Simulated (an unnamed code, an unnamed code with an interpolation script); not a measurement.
# Settings in Wannier-interpolated G0W0: AlPO4 (P2_1), part 2 of 2

Aim: vary the Wannier model and the GW settings for AlPO4 (P2_1) and see what the interpolated bands lose.

unnamed code; maximally localised Wannier functions, LDA, plane waves, PAW. Known limits of the many-body steps: not at the basis limit; coarse k mesh.

So far. Step 3 (Wannier model on 4×2×4): Near the gap the model misses directly solved bands by 2.8 meV r.m.s. and by 20 meV at most in the window tested. This tests the starting bands, not the corrections carried with them.

### Step 5. G0W0: 4×2×4 mesh, 1357 empty bands, screening to 220 eV

G0W0 replaces the xc potential by the self-energy, built once from these orbitals. Only a window of levels is corrected, while the sums run over the empty bands that the input names.

This step: G0W0 on LDA, plane waves, PAW.

The input, input.yaml:

```yaml
crystal:
  lattice:
    - [4.9819476768, 0.0, 0.0]
    - [0.0, 8.2712865, 0.0]
    - [-2.4196513549, 0.0, 4.4452005116]
  atoms:
    - { symbol: Al, position: [0.42046988, 0.93213348, 0.65458359] }
    - { symbol: Al, position: [0.57953012, 0.43213348, 0.34541641] }
    - { symbol: P, position: [0.2520029, 0.55838737, 0.68961628] }
    - { symbol: P, position: [0.7479971, 0.05838737, 0.31038372] }
    - { symbol: O, position: [0.43449839, 0.44584593, 0.59602941] }
    - { symbol: O, position: [0.56550161, 0.94584593, 0.40397059] }
    - { symbol: O, position: [0.91247104, 0.5442831, 0.47057667] }
    - { symbol: O, position: [0.08752896, 0.0442831, 0.52942333] }
    - { symbol: O, position: [0.35093791, 0.73168816, 0.69076896] }
    - { symbol: O, position: [0.64906209, 0.23168816, 0.30923104] }
    - { symbol: O, position: [0.6912265, 0.01096197, 0.99725292] }
    - { symbol: O, position: [0.3087735, 0.51096197, 0.00274708] }
kpoints:
  mp_grid: { grid: [4, 2, 4] }
hamiltonian:
  xc: lda
scf:
  occupations: { method: fixed }
gw:
  n_empty_bands: 1357
  ecut_chi: 220.0
  qp_bands: [v16, c4]
  screening: { model: contour_deformation }
```

The run is started by

```
dft run input.yaml --threads 16 --pin off --max-ram 64512MiB --backend cuda --events-out ev --progress --plain --runs-dir out --devices 1 --max-vram 78GiB
```

Numbers of over 12 decimals in the logs are rounded to 6 here.

The program printed:

```text
GPUs: using 1 of 1 available (devices: 1).
[...]
Crystal: 12 atoms, lattice volume = 183.174 Å³
Basis set: ecut = 420 eV, 3579 PW (Γ)
Bands: 44, of which v1, the nominal top of the filled ones, is band 32 counted from 1 (31 counted from 0)
Symmetry: 2 space group operations
[...]
k-points: 20 of 32
[...]
17    26     -1.2811   -25.5792     3.9137   -19.5396  0.7976    -3.4534    -3.4070  root
    17    27     -0.3010   -26.0165     3.8086   -20.1251  0.8016    -2.4246    -2.3838  root
[...]
19    33      8.5807    -6.7390    -3.5105   -11.9370  0.8636    10.2860    10.2682  root
    19    34      8.5807    -6.7390    -3.5105   -11.9370  0.8636    10.2860    10.2682  root
    19    35      8.9369    -6.4017    -3.3845   -11.4074  0.8641    10.5748    10.5581  root
    19    36      8.9369    -6.4017    -3.3845   -11.4074  0.8641    10.5748    10.5581  root
[key lines of the parts left out:]
SCF converged after 8 iterations
```

The job ended after 6.3 min (1 × NVIDIA GB200 (shared by 2 runs) with 16 threads of Arm Neoverse V2, shared host; peak memory 8.2 GiB).

The G0W0 gap on the mesh is 8.868 eV.

### Step 6. G0W0: 4×2×4 mesh, 630 empty bands, screening to 132 eV

Changes to input.yaml since step 5:

```diff
@@ -25,4 +25,4 @@
 gw:
-  n_empty_bands: 1357
-  ecut_chi: 220.0
+  n_empty_bands: 630
+  ecut_chi: 132
   qp_bands: [v16, c4]
```

The program printed:

```text
GPUs: using 1 of 1 available (devices: 1).
[...]
Crystal: 12 atoms, lattice volume = 183.174 Å³
Basis set: ecut = 420 eV, 3579 PW (Γ)
Bands: 44, of which v1, the nominal top of the filled ones, is band 32 counted from 1 (31 counted from 0)
Symmetry: 2 space group operations
[...]
k-points: 20 of 32
[...]
17    26     -1.2811   -25.5792     4.1301   -19.5396  0.8006    -3.2270    -3.1905  root
    17    27     -0.3010   -26.0165     4.0400   -20.1251  0.8047    -2.1838    -2.1523  root
[...]
19    33      8.5807    -6.7390    -3.4204   -11.9370  0.8646    10.3783    10.3583  root
    19    34      8.5807    -6.7390    -3.4204   -11.9370  0.8646    10.3783    10.3583  root
    19    35      8.9369    -6.4017    -3.2916   -11.4074  0.8650    10.6700    10.6510  root
    19    36      8.9369    -6.4017    -3.2916   -11.4074  0.8650    10.6700    10.6510  root
[key lines of the parts left out:]
SCF converged after 8 iterations
```

Run time: 43 s. Hardware: 1 × NVIDIA GB200 (shared by 2 runs) with 16 threads; peak memory 2.8 GiB.

The G0W0 gap on the mesh is 8.678 eV.

### Step 7. G0W0: 4×2×4 mesh, 1357 empty bands, screening to 220 eV, plasmon pole

Changes to input.yaml since step 6:

```diff
@@ -25,5 +25,5 @@
 gw:
-  n_empty_bands: 630
-  ecut_chi: 132
+  n_empty_bands: 1357
+  ecut_chi: 220.0
   qp_bands: [v16, c4]
-  screening: { model: contour_deformation }
+  screening: { model: godby_needs }
```

The program printed:

```text
GPUs: using 1 of 1 available (devices: 1).
[...]
Crystal: 12 atoms, lattice volume = 183.174 Å³
Basis set: ecut = 420 eV, 3579 PW (Γ)
Bands: 44, of which v1, the nominal top of the filled ones, is band 32 counted from 1 (31 counted from 0)
Symmetry: 2 space group operations
[...]
k-points: 20 of 32
[...]
17    26     -1.2811   -25.5792     4.0365   -19.5396  0.8067    -3.3099    -3.2841  root
    17    27     -0.3010   -26.0165     3.9504   -20.1251  0.8081    -2.2649    -2.2420  root
[...]
19    33      8.5807    -6.7390    -3.4417   -11.9370  0.8676    10.3503    10.3370  root
    19    34      8.5807    -6.7390    -3.4417   -11.9370  0.8676    10.3503    10.3370  root
    19    35      8.9369    -6.4017    -3.3154   -11.4074  0.8688    10.6397    10.6272  root
    19    36      8.9369    -6.4017    -3.3154   -11.4074  0.8688    10.6397    10.6272  root
[key lines of the parts left out:]
SCF converged after 8 iterations
```

Run time: 8.8 min. Hardware: 1 × NVIDIA GB200 (shared by 2 runs) with 16 threads; peak memory 12 GiB; 38 min of CPU time.

The G0W0 gap on the mesh is 8.754 eV.

### Step 8. Interpolated results

Times are wall times on 1 × NVIDIA GB200 (shared by 2 runs) with 16 threads of Arm Neoverse V2, shared host, good to a factor of about two.

```
GW mesh  empty bands  cutoff (eV)            frequency  gap on mesh (eV)  gap over zone (eV)  direct gap (eV)  valence width (eV)  GW time
  4×2×4         1357          220  contour deformation             8.868               8.868            8.869               3.391  6.3 min
  4×2×4          630          132  contour deformation             8.678               8.678            8.679               3.462     43 s
  4×2×4         1357          220         plasmon pole             8.754               8.754            8.756               3.481  8.8 min
```

### Step 9. Summary of results

| Quantity | Value |
| --- | --- |
| 4×2×4 mesh, 1357 empty bands, screening to 220 eV | 8.87 eV |
| 4×2×4 mesh, 630 empty bands, screening to 132 eV | 8.68 eV |
| 4×2×4 mesh, 1357 empty bands, screening to 220 eV, plasmon pole | 8.75 eV |

The largest change, −0.19 eV in the gap over the zone, comes with 4×2×4 mesh, 630 empty bands, screening to 132 eV. The first run is a reference, not a converged one, and where a row moves several settings no single cause can be named. Coarser Wannier mesh (4×2×4): the miss near the gap goes from under 1 (the model on 8×4×8) to 3 meV and the total spread from 89.5 to 77.6 Å². Windows typed from the Fermi level (4×2×4): the miss near the gap goes from 3 (the model on 4×2×4) to 2 meV and the total spread from 77.6 to 83.9 Å². With 4×2×4 mesh, 630 empty bands, screening to 132 eV the gap over the zone moves by −0.19 eV and that on the mesh by −0.19 eV. With 4×2×4 mesh, 1357 empty bands, screening to 220 eV, plasmon pole the gap over the zone moves by −0.11 eV and that on the mesh by −0.11 eV. Gaps over the zone and on the mesh differ where an edge lies off the mesh, or where a GW run starts from another density: the starting gap over the zone is 5.479 eV, on the GW meshes it is 5.479 eV. The 4×2×4 mesh is coarse for this cell (its supercell is 17 Å along the shortest edge). The RPA ε∞ on it, from the LDA start, is 2.10 and 2.11; such meshes misread the long-range screening, most where the gap is narrow.

[Paths, hosts, dates, memory and timing lines, banners, echoed tables and standing remarks are left out of the program output.]

[Logs are printed without paths, hosts, clocks, repeated set-up lines and the standing remarks that a program may print on its own settings, such as how far it seeks lower states.]

[Runs of the session that timed out or met a known fault of the program may be left out.]

[Hosts, paths, dates, database ids (printed as entryN), source tags and the programs' standing remarks are cut or masked in the printed files.]
